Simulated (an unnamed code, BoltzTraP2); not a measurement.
# Carriers in RaF2

How do electrons and holes move in RaF2? Find the band edges, their curvature and the transport coefficients against doping.

Program: the unnamed code. Level of theory: DFT PBEsol, scalar-relativistic, plane waves, PAW. Results are calculated unless marked as measured.

The database entry behind the starting cell is an old determination (1936), so it need not match the best structure at ambient conditions.

**1. Set-up**

It takes space group Fm-3m (No. 225, cubic). Conventional cell: a = 6.368 Å, b = 6.368 Å, c = 6.368 Å, α = 90.00°, β = 90.00°, γ = 90.00°. Nearest to Ra lie 8 F at 2.76 Å. Nearest to F lie 4 Ra at 2.76 Å. Farther neighbours and most contacts between anions are not listed.

**2. A first look on a coarse mesh**

A cheap first run: it tells metal from semiconductor and sets the mesh and the occupations of what follows.

The input, input.yaml:

```yaml
crystal:
  lattice:
    - [0.0, 3.184, 3.184]
    - [3.184, 0.0, 3.184]
    - [3.184, 3.184, 0.0]
  atoms:
    - { symbol: Ra, position: [0.0, 0.0, 0.0] }
    - { symbol: F, position: [0.25, 0.25, 0.25] }
    - { symbol: F, position: [0.75, 0.75, 0.75] }
kpoints:
  mp_grid: { grid: [6, 6, 6] }
hamiltonian:
  xc: pbesol
scf:
  occupations: { method: gaussian, width: 0.05 }
output:
  forces: true
  stress: true
  eigenvalues: true
```

The run is started by

```console
dft run input.yaml --threads 4 --pin off --max-ram 9216MiB --backend cpu --events-out ev --progress --plain --runs-dir out
```

Numbers of over 12 decimals in the logs are rounded to 6 here.

Output:

```text
Engine: dft, aarch64-unknown-linux-gnu
Pseudopotentials: kind: paw
Pseudopotential: Ra, paw, valence charge 20, recommended cutoff 540 eV (normal), Ra.paw
Pseudopotential: F, paw, valence charge 7, recommended cutoff 420 eV (normal), F.paw
Functional definition: PBEsol
  exchange = pbesol_x
  correlation = pbesol_c
Crystal: 3 atoms, lattice volume = 64.558 Å³
Basis set: ecut = 540 eV, 1837 PW (Γ), exchange–correlation on 80×80×80 points (8 copies of the dense FFT grid, shifted against one another)
Bands: 21, of which v1, the nominal top of the filled ones, is band 17 counted from 1 (16 counted from 0)
Symmetry: 48 space group operations
Space group: Fm-3m (ITA 225), of the structure as read, at distance tolerance 4.0e-5 Å
k-points: 16 of 216
Non-local potential: Ra, projectors of the file, l = 0: 3, l = 1: 3, l = 2: 3, l = 3: 3
Non-local potential: F, projectors of the file, l = 0: 2, l = 1: 2, l = 2: 1
PAW form: soft (Blöchl's): semilocal exchange-correlation on the pseudo side does not see the compensation charge
PAW frozen core: Ra, regenerated for the run's functional, and the local potential with it (the file was generated under x = pbe(κ = 0.804, μ = 0.219515), c = pbe(β = 0.066725))
PAW frozen core: F, regenerated for the run's functional, and the local potential with it (the file was generated under x = pbe(κ = 0.804, μ = 0.219515), c = pbe(β = 0.066725))
PAW one-centre angular grid: Ra, 590 points (default); XC on 64 Gauss nodes
PAW one-centre angular grid: F, 110 points (default); XC on 64 Gauss nodes
Initial density: superposition of atomic densities (chi_scale 0.1, normalization cell, long waves kept (reshape's long-wave potential 0.00 eV rms))
Initial wavefunctions: pseudopotential atomic-orbital guess
Functional: x = pbesol(κ = 0.804, μ = 0.123457), c = pbesol(β = 0.046)
SCF iter   1: F=—  HF=-16800.466273 eV  |F-HF|=—  |Δ(HF+E_count)|=         —  Δρ=2.34e-1  dr2=3.31e1  ethr=3.10e-3  ⟨swp⟩=9.8  Hψ=2264  notcnv=0
preconditioner: auto → none  [insulator: Δε(μ)=2.296 eV  Ē_g=12.792 eV  σ=0.050 eV  W_gap=1.00  n_scr=14 (ndim 8)  ℏωp=21.7 eV  f_vac=0.027  D(μ)=0.00/eV (n_scr^D=0)  ε∞_Penn≈3.9]
SCF iter   2: F=—  HF=-16797.099069 eV  |F-HF|=—  |Δ(HF+E_count)|=    3.37e0  Δρ=1.97e-1  dr2=1.60e1  ethr=3.10e-3  ⟨swp⟩=6.1  Hψ=1149  notcnv=0
SCF iter   3: F=—  HF=-16792.114797 eV  |F-HF|=—  |Δ(HF+E_count)|=    4.98e0  Δρ=3.14e-2  dr2=5.73e-1  ethr=3.10e-3  ⟨swp⟩=4.5  Hψ=906  notcnv=0
SCF iter   4: F=—  HF=-16792.065734 eV  |F-HF|=—  |Δ(HF+E_count)|=   4.91e-2  Δρ=1.65e-2  dr2=1.23e-1  ethr=1.69e-3  ⟨swp⟩=2.8  Hψ=721  notcnv=0
SCF iter   5: F=—  HF=-16792.040327 eV  |F-HF|=—  |Δ(HF+E_count)|=   2.54e-2  Δρ=1.41e-3  dr2=1.21e-3  ethr=3.62e-4  ⟨swp⟩=3.1  Hψ=646  notcnv=0
SCF iter   6: F=—  HF=-16792.041496 eV  |F-HF|=—  |Δ(HF+E_count)|=   1.17e-3  Δρ=3.10e-4  dr2=4.52e-5  ethr=3.56e-6  ⟨swp⟩=2.0  Hψ=570  notcnv=0
SCF iter   7: F=—  HF=-16792.041593 eV  |F-HF|=—  |Δ(HF+E_count)|=   9.72e-5  Δρ=5.82e-5  dr2=2.45e-6  ethr=1.33e-7  ⟨swp⟩=2.0  Hψ=478  notcnv=0
SCF iter   8: F=—  HF=-16792.041594 eV  |F-HF|=—  |Δ(HF+E_count)|=   5.23e-7  Δρ=2.67e-5  dr2=4.81e-7  ethr=7.20e-9  ⟨swp⟩=2.2  Hψ=468  notcnv=0
SCF iter   9: F=-16792.041594 eV  HF=-16792.041594 eV  |F-HF|=7.60e-9  |Δ(HF+E_count)|=   8.88e-8  Δρ=3.59e-6  dr2=1.04e-8  ethr=2.94e-10  ⟨swp⟩=9.4  Hψ=1993  notcnv=0
SCF 1 converged in 9 iterations: F = -16792.041594 eV  dr2 = 1.04e-8
  greatest PAW one-centre occupation: 0.994 electrons in one spin orbital (limit 2), on the Ra atom at site 0 (counted from 0), in its partial waves of l = 2
SCF converged after 9 iterations
Free energy (F): -16792.041594 eV
Harris-Foulkes:  -16792.041594 eV  (|F-HF|=7.60e-9)
Internal energy: -16792.041594 eV  (E = F + TS)
E sigma→0 (E₀):  -16792.041594 eV
Fermi energy:    7.623021 eV
--- Per-component energies (eV) ---
  E_band       = -599.301595
  E_kinetic    = 738.707426
  E_local      = -4094.707359  (includes V_loc(G=0)·N_el)
  E_nonlocal   = 636.222292
  E_hartree    = 1537.419168
  E_xc         = -752.977138
  E_vxc        = -400.772418  (∫ρ·V_xc dr)
  E_paw        = -11647.007378  (= ΣΔE_a)
  E_vpaw       = -553.587821  (= ΣTr[D̂ρ^β])
  E_aug_tail   = 0.001364  (compensation charges beyond the density's cutoff)
  E_ewald      = -3210.003068
  E_core_change = 0.303100  (= ΣΔE_core)
  E_smearing   = -0.000000  (= −TS)
  E_closure    = -0.000000  (closes the sum)
  Σ components = -16792.041594   (vs F -16792.041594, Δ=0.00e0)
--- Forces (eV/Å), atoms counted from 1 ---
  atom   1  Ra    -0.00000000     0.00000000     0.00000000
  atom   2  F     -0.00000000    -0.00000000     0.00000000
  atom   3  F     -0.00000000     0.00000000    -0.00000000
  max |Σ_I F_I| component: 4.63e-17 eV/Å
--- Stress (GPa, compression-positive) ---
       -0.961543       0.000000      -0.000000
        0.000000      -0.961543      -0.000000
       -0.000000      -0.000000      -0.961543
  P = ⅓ Tr σ = -0.9615 GPa (-9.615 kbar)
--- Band table (eV; the first three rows and the last of 16) ---
  k-point 0: bands = [... 13 lower, 3.1844, 4.4929, 4.4929, 4.4929, 10.6068, 14.3775, 14.3775, 16.4906]
  k-point 1: bands = [... 13 lower, 3.4772, 4.2961, 4.4854, 4.4854, 11.2816, 14.2843, 14.2843, 16.0759]
  k-point 2: bands = [... 13 lower, 3.9366, 4.1173, 4.5018, 4.5018, 12.5993, 14.1957, 14.1957, 14.9489]
  k-point 15: bands = [... 13 lower, 4.2837, 4.3144, 4.3769, 4.4454, 12.0357, 14.3666, 15.1077, 15.6390]
```

Wall time 1.2 s (4 threads of Arm Neoverse V2, shared host); peak memory 0.43 GiB.

Reading the cycles: dr2 is the Hartree energy of the density residual (eV), the measure of convergence; HF is the Harris–Foulkes estimate of the energy, which meets the free energy F at convergence.

This step gave:

```yaml
free_energy: -16792.0416 eV
pressure: -0.9615 GPa
energy_per_atom: -5597.3472 eV
volume_per_atom: 21.52 Å³/atom
vbm_k: 0.1667, 0.3333, -0.5
cbm_k: 0, 0, 0
gap_on_the_ground_state_mesh: 5.969 eV
direct_gap_on_the_ground_state_mesh: 6.114 eV
```

The cell starts near rest (-1.0 GPa), and the mesh shows a gap of 5.97 eV.

**3. Run at the given cell**

The cell keeps its given size, so that the results do not carry the functional's error in volume. Symmetry or small forces leave the ions in place.

input.yaml, as its differences from that of step 2:

```diff
@@ -14,3 +14,3 @@
 scf:
-  occupations: { method: gaussian, width: 0.05 }
+  occupations: { method: gaussian, width: 0.02 }
 output:
@@ -19 +19,2 @@
   eigenvalues: true
+  populations: true
```

Output:

```text
[...]
Crystal: 3 atoms, lattice volume = 64.558 Å³
Basis set: ecut = 540 eV, 1837 PW (Γ), exchange–correlation on 80×80×80 points (8 copies of the dense FFT grid, shifted against one another)
Bands: 21, of which v1, the nominal top of the filled ones, is band 17 counted from 1 (16 counted from 0)
Symmetry: 48 space group operations
[...]
k-points: 16 of 216
[...]
SCF iter   1: F=—  HF=-16800.466238 eV  |F-HF|=—  |Δ(HF+E_count)|=         —  Δρ=2.34e-1  dr2=3.31e1  ethr=3.10e-3  ⟨swp⟩=10.1  Hψ=2319  notcnv=0
[...]
SCF iter   9: F=-16792.041594 eV  HF=-16792.041594 eV  |F-HF|=6.86e-9  |Δ(HF+E_count)|=   8.56e-8  Δρ=3.39e-6  dr2=9.52e-9  ethr=2.94e-10  ⟨swp⟩=8.7  Hψ=1938  notcnv=0
SCF 1 converged in 9 iterations: F = -16792.041594 eV  dr2 = 9.52e-9
[...]
SCF converged after 9 iterations
Free energy (F): -16792.041594 eV
[...]
Internal energy: -16792.041594 eV  (E = F + TS)
E sigma→0 (E₀):  -16792.041594 eV
Fermi energy:    7.622464 eV
[...]
--- Stress (GPa, compression-positive) ---
       -0.961550       0.000000       0.000000
        0.000000      -0.961550       0.000000
       -0.000000      -0.000000      -0.961550
  P = ⅓ Tr σ = -0.9615 GPa (-9.615 kbar)
--- Band table (eV; the first three rows and the last of 16) ---
  k-point 0: bands = [... 13 lower, 3.1844, 4.4929, 4.4929, 4.4929, 10.6068, 14.3775, 14.3775, 16.4906]
  k-point 1: bands = [... 13 lower, 3.4772, 4.2961, 4.4854, 4.4854, 11.2816, 14.2843, 14.2843, 16.0759]
  k-point 2: bands = [... 13 lower, 3.9366, 4.1173, 4.5018, 4.5018, 12.5993, 14.1957, 14.1957, 14.9489]
  k-point 15: bands = [... 13 lower, 4.2837, 4.3144, 4.3769, 4.4454, 12.0357, 14.3666, 15.1077, 15.6390]
--- Löwdin populations: 3 sites ---
  site symbol       q [e]
     0     Ra     18.2139
     1      F      7.7825
     2      F      7.7825
  spilling = 0.006500 (of n_electrons = 34.000000)
```

Run time: 1.4 s. Hardware: 4 threads; peak memory 0.44 GiB.

At this level the gap is 5.97 eV on the k-mesh of the self-consistent run, which can miss the band edges.

**4. Bands over the whole zone**

Transport needs the bands over the whole zone. They are solved at fixed density on 12×12×12 points, with empty bands.

input.yaml, the sections that differ from step 3:

```yaml
kpoints:
  mp_grid: { grid: [6, 6, 6] }
  band_path:
    path:
      - [[0.0, 0.0, 0.0], [0.5, 0.0, 0.5], [0.625, 0.25, 0.625]]
      - [[0.375, 0.375, 0.75], [0.0, 0.0, 0.0], [0.5, 0.5, 0.5], [0.5, 0.25, 0.75], [0.5, 0.0, 0.5]]
    npoints: 8
scf:
  occupations: { method: gaussian, width: 0.01 }
  n_extra_bands: 9
output:
  eigenvalues: true
  boltztrap: { nscf_kmesh: [12, 12, 12] }
checkpoint:
  read: start.run
  write: ck
  compress: false
  write_wavefunctions: false
  write_every: 100000
# crystal, hamiltonian: as in step 3
```

Output:

```text
Warning: checkpoint.read: basis.xc_grid differs: saved 2, current 1 (points along each axis for each point of the dense box; where the key is left out runs that use forces, runs that use the stress, dielectric runs by a finite field, finite-displacement phonons, runs of phonons.displacement_patterns under a GGA or a meta-GGA, phonons by method: dfpt, dielectric runs by the response, runs on support functions, runs on [...]
[...]
Crystal: 3 atoms, lattice volume = 64.558 Å³
Basis set: ecut = 540 eV, 1837 PW (Γ)
Bands: 26, of which v1, the nominal top of the filled ones, is band 17 counted from 1 (16 counted from 0)
Symmetry: 48 space group operations
[...]
k-points: 16 of 216
[...]
iter 1 solved again at ethr=7.10e-7 eV; its pass at ethr=3.10e-3 eV (dr2=2.41e-4 eV) is discarded
SCF iter   1: F=—  HF=-16792.041656 eV  |F-HF|=—  |Δ(HF+E_count)|=         —  Δρ=2.97e-6  dr2=7.20e-9  ethr=7.10e-7  ⟨swp⟩=3.7  Hψ=3622  notcnv=0
eigensolver tolerance schedule: the retry pair's looser diagonalisation over-reported the residual by 33537.18 of it (diagonalisation noise at an unbounded share of the residual, at the tolerance the schedule requests for it); recorded, not acted on — ethr = c·dr2/N_el stays at c = 1.0e-1
[...]
SCF iter   2: F=—  HF=-16792.041653 eV  |F-HF|=—  |Δ(HF+E_count)|=   2.16e-6  Δρ=2.34e-6  dr2=1.30e-9  ethr=2.12e-11  ⟨swp⟩=6.2  Hψ=1758  notcnv=0
SCF iter   3: F=-16792.041653 eV  HF=-16792.041653 eV  |F-HF|=2.91e-11  |Δ(HF+E_count)|=  2.18e-10  Δρ=6.03e-7  dr2=2.77e-10  ethr=3.82e-12  ⟨swp⟩=1.0  Hψ=1072  notcnv=0
SCF 1 converged in 3 iterations: F = -16792.041653 eV  dr2 = 2.77e-10
[...]
NSCF: frozen V_eff on 50 k-points
[...]
SCF converged after 3 iterations
Free energy (F): -16792.041653 eV
[...]
Internal energy: -16792.041653 eV  (E = F + TS)
E sigma→0 (E₀):  -16792.041653 eV
Fermi energy:    7.622459 eV
[...]
--- Band table (eV; the first three rows and the last of 16) ---
  k-point 0: bands = [... 13 lower, 3.1845, 4.4930, 4.4930, 4.4930, 10.6069, 14.3775, 14.3775, 16.4907, ... 5 higher]
  k-point 1: bands = [... 13 lower, 3.4773, 4.2962, 4.4855, 4.4855, 11.2816, 14.2844, 14.2844, 16.0760, ... 5 higher]
  k-point 2: bands = [... 13 lower, 3.9367, 4.1174, 4.5019, 4.5019, 12.5994, 14.1958, 14.1958, 14.9489, ... 5 higher]
  k-point 15: bands = [... 13 lower, 4.2838, 4.3145, 4.3770, 4.4455, 12.0357, 14.3666, 15.1077, 15.6390, ... 5 higher]
```

The job ended after 2.8 s (4 threads; peak memory 0.42 GiB).

Numbers from this step:

| Quantity | Value |
| --- | --- |
| free energy | -16792.0417 eV |

The electronic bands at the labelled points (eV, zero at the Fermi level of the run; v1 is the highest filled band, c1 the lowest empty one):

| point | v4 | v3 | v2 | v1 | c1 | c2 | c3 | c4 |
| --- | --- | --- | --- | --- | --- | --- | --- | --- |
| Γ | -4.44 | -3.13 | -3.13 | -3.13 | 2.98 | 6.75 | 6.75 | 8.87 |
| halfway | -3.91 | -3.90 | -3.03 | -3.03 | 4.58 | 6.09 | 7.36 | 7.52 |
| X | -3.42 | -3.28 | -3.09 | -3.09 | 4.23 | 6.30 | 8.65 | 9.56 |
| halfway | -3.34 | -3.29 | -3.15 | -3.11 | 4.30 | 6.42 | 8.11 | 8.96 |
| U | -3.33 | -3.32 | -3.18 | -3.15 | 4.50 | 6.66 | 7.41 | 8.19 |
| jump to K | -3.33 | -3.32 | -3.18 | -3.15 | 4.50 | 6.66 | 7.41 | 8.19 |
| halfway | -3.78 | -3.69 | -3.21 | -2.99 | 4.76 | 6.43 | 6.51 | 7.87 |
| Γ | -4.44 | -3.13 | -3.13 | -3.13 | 2.98 | 6.75 | 6.75 | 8.87 |
| halfway | -3.86 | -3.48 | -3.13 | -3.13 | 4.32 | 6.60 | 6.60 | 7.96 |
| L | -3.77 | -3.25 | -3.09 | -3.09 | 5.92 | 6.25 | 6.56 | 6.56 |
| halfway | -3.74 | -3.28 | -3.13 | -3.06 | 4.97 | 6.55 | 6.89 | 7.57 |
| W | -3.33 | -3.31 | -3.26 | -3.26 | 4.49 | 7.21 | 7.29 | 7.29 |
| halfway | -3.37 | -3.30 | -3.19 | -3.14 | 4.35 | 6.55 | 7.78 | 8.45 |
| X | -3.42 | -3.28 | -3.09 | -3.09 | 4.23 | 6.30 | 8.65 | 9.56 |

The electronic bands as a text plot (rows in eV, shown from -4.5 to 6.6 only):

```
    6.3 |  +++     ++++++     +++++             ++  +++      ++++
    5.9 |     ++                                ++++
    5.4 |                                      +    ++
    4.9 |                  ++++++            ++       ++
    4.5 |     +++++++  ++++                 +           ++++++++
    4.0 |    +       ++          ++        +                    +
    3.6 |  ++                      ++    ++
    3.1 |++                          ++++
    2.6 |
    2.2 |
    1.7 |
    1.2 |
    0.8 |
    0.3 |
   -0.1 |
   -0.6 |
   -1.1 |
   -1.5 |
   -2.0 |
   -2.5 |
   -2.9 |************************************************    ****
   -3.4 | ***     ********************  *************************
   -3.8 |    ******        ********         ************
   -4.3 |*****  ************    *****************      **********
         Γ           X  U|K            Γ         L        W     X
```

On this path the gap is indirect, 5.94 eV, with the valence top between K and Γ and the conduction bottom at Γ. The least direct gap is 6.11 eV.

**5. Search between mesh points**

An extremum need not lie on a mesh point. Small steps around each candidate give slope and curvature, and a Newton step moves towards the true extremum.

input.yaml, the sections that differ from step 4:

```yaml
kpoints:
  mp_grid: { grid: [6, 6, 6] }
output:
  eigenvalues: true
  eigenstates:
    kpoints:
      - [0.0, 0.25, -0.25]
      - [0.0, 0.286084392, -0.213915608]
      - [0.036084392, 0.25, -0.213915608]
      - [0.036084392, 0.286084392, -0.25]
      - [0.025515518, 0.275515518, -0.198968964]
      - [-0.025515518, 0.275515518, -0.25]
      - [0.025515518, 0.301031036, -0.224484482]
      - [-0.025515518, 0.25, -0.224484482]
      - [0.051031036, 0.275515518, -0.224484482]
      - [0.0, 0.224484482, -0.224484482]
      - [0.0, 0.213915608, -0.286084392]
      - [-0.036084392, 0.25, -0.286084392]
      - [-0.036084392, 0.213915608, -0.25]
      - [-0.025515518, 0.224484482, -0.301031036]
      - [0.025515518, 0.224484482, -0.25]
      - [-0.025515518, 0.198968964, -0.275515518]
      - [0.025515518, 0.25, -0.275515518]
      - [-0.051031036, 0.224484482, -0.275515518]
      - [0.0, 0.275515518, -0.275515518]
# crystal, hamiltonian, scf, checkpoint: as in step 4
```

Output:

```text
[...]
Crystal: 3 atoms, lattice volume = 64.558 Å³
Basis set: ecut = 540 eV, 1837 PW (Γ)
Bands: 26, of which v1, the nominal top of the filled ones, is band 17 counted from 1 (16 counted from 0)
Symmetry: 48 space group operations
[...]
k-points: 16 of 216
[...]
SCF iter   3: F=-16792.041653 eV  HF=-16792.041653 eV  |F-HF|=2.91e-11  |Δ(HF+E_count)|=  2.18e-10  Δρ=6.03e-7  dr2=2.77e-10  ethr=3.82e-12  ⟨swp⟩=1.0  Hψ=1072  notcnv=0
SCF 1 converged in 3 iterations: F = -16792.041653 eV  dr2 = 2.77e-10
[...]
SCF converged after 3 iterations
Free energy (F): -16792.041653 eV
[...]
Internal energy: -16792.041653 eV  (E = F + TS)
E sigma→0 (E₀):  -16792.041653 eV
Fermi energy:    7.622459 eV
[...]
--- Band table (eV; the first three rows and the last of 16) ---
  k-point 0: bands = [... 13 lower, 3.1845, 4.4930, 4.4930, 4.4930, 10.6069, 14.3775, 14.3775, 16.4907, ... 5 higher]
  k-point 1: bands = [... 13 lower, 3.4773, 4.2962, 4.4855, 4.4855, 11.2816, 14.2844, 14.2844, 16.0760, ... 5 higher]
  k-point 2: bands = [... 13 lower, 3.9367, 4.1174, 4.5019, 4.5019, 12.5994, 14.1958, 14.1958, 14.9489, ... 5 higher]
  k-point 15: bands = [... 13 lower, 4.2838, 4.3145, 4.3770, 4.4455, 12.0357, 14.3666, 15.1077, 15.6390, ... 5 higher]
```

The job ended after 0.94 s (4 threads; peak memory 0.41 GiB; 3.1 s of CPU time).

**6. Locating the extrema**

input.yaml, the sections that differ from step 5:

```yaml
output:
  eigenvalues: true
  eigenstates:
    kpoints:
      - [0.0, 0.243779406, -0.243779406]
      - [0.0, 0.255807537, -0.231751276]
      - [0.012028131, 0.243779406, -0.231751276]
      - [0.012028131, 0.255807537, -0.243779406]
      - [0.008505173, 0.252284579, -0.226769061]
      - [-0.008505173, 0.252284579, -0.243779406]
      - [0.008505173, 0.260789752, -0.235274234]
      - [-0.008505173, 0.243779406, -0.235274234]
      - [0.017010345, 0.252284579, -0.235274234]
      - [0.0, 0.235274234, -0.235274234]
      - [0.0, 0.231751276, -0.255807537]
      - [-0.012028131, 0.243779406, -0.255807537]
      - [-0.012028131, 0.231751276, -0.243779406]
      - [-0.008505173, 0.235274234, -0.260789752]
      - [0.008505173, 0.235274234, -0.243779406]
      - [-0.008505173, 0.226769061, -0.252284579]
      - [0.008505173, 0.243779406, -0.252284579]
      - [-0.017010345, 0.235274234, -0.252284579]
      - [0.0, 0.252284579, -0.252284579]
# crystal, kpoints, hamiltonian, scf, checkpoint: as in step 5
```

Output:

```text
[...]
Crystal: 3 atoms, lattice volume = 64.558 Å³
Basis set: ecut = 540 eV, 1837 PW (Γ)
Bands: 26, of which v1, the nominal top of the filled ones, is band 17 counted from 1 (16 counted from 0)
Symmetry: 48 space group operations
[...]
k-points: 16 of 216
[...]
--- Band table (eV; the first three rows and the last of 16) ---
  k-point 0: bands = [... 13 lower, 3.1845, 4.4930, 4.4930, 4.4930, 10.6069, 14.3775, 14.3775, 16.4907, ... 5 higher]
  k-point 1: bands = [... 13 lower, 3.4773, 4.2962, 4.4855, 4.4855, 11.2816, 14.2844, 14.2844, 16.0760, ... 5 higher]
  k-point 2: bands = [... 13 lower, 3.9367, 4.1174, 4.5019, 4.5019, 12.5994, 14.1958, 14.1958, 14.9489, ... 5 higher]
  k-point 15: bands = [... 13 lower, 4.2838, 4.3145, 4.3770, 4.4455, 12.0357, 14.3666, 15.1077, 15.6390, ... 5 higher]
[key lines of the parts left out:]
SCF converged after 3 iterations
Free energy (F): -16792.041653 eV
Fermi energy:    7.622459 eV
```

It took 0.95 s on 4 threads; peak memory 0.41 GiB.

[end of part 1 of 2]

[Launcher and loader lines and one remark on files are left out of these logs.]

[Logs are printed without paths, hosts, clocks, repeated set-up lines and the standing remarks that a program may print on its own settings, such as how far it seeks lower states.]

[Hosts, paths, dates, database ids (printed as entryN), source tags and the programs' standing remarks are cut or masked in the printed files.]
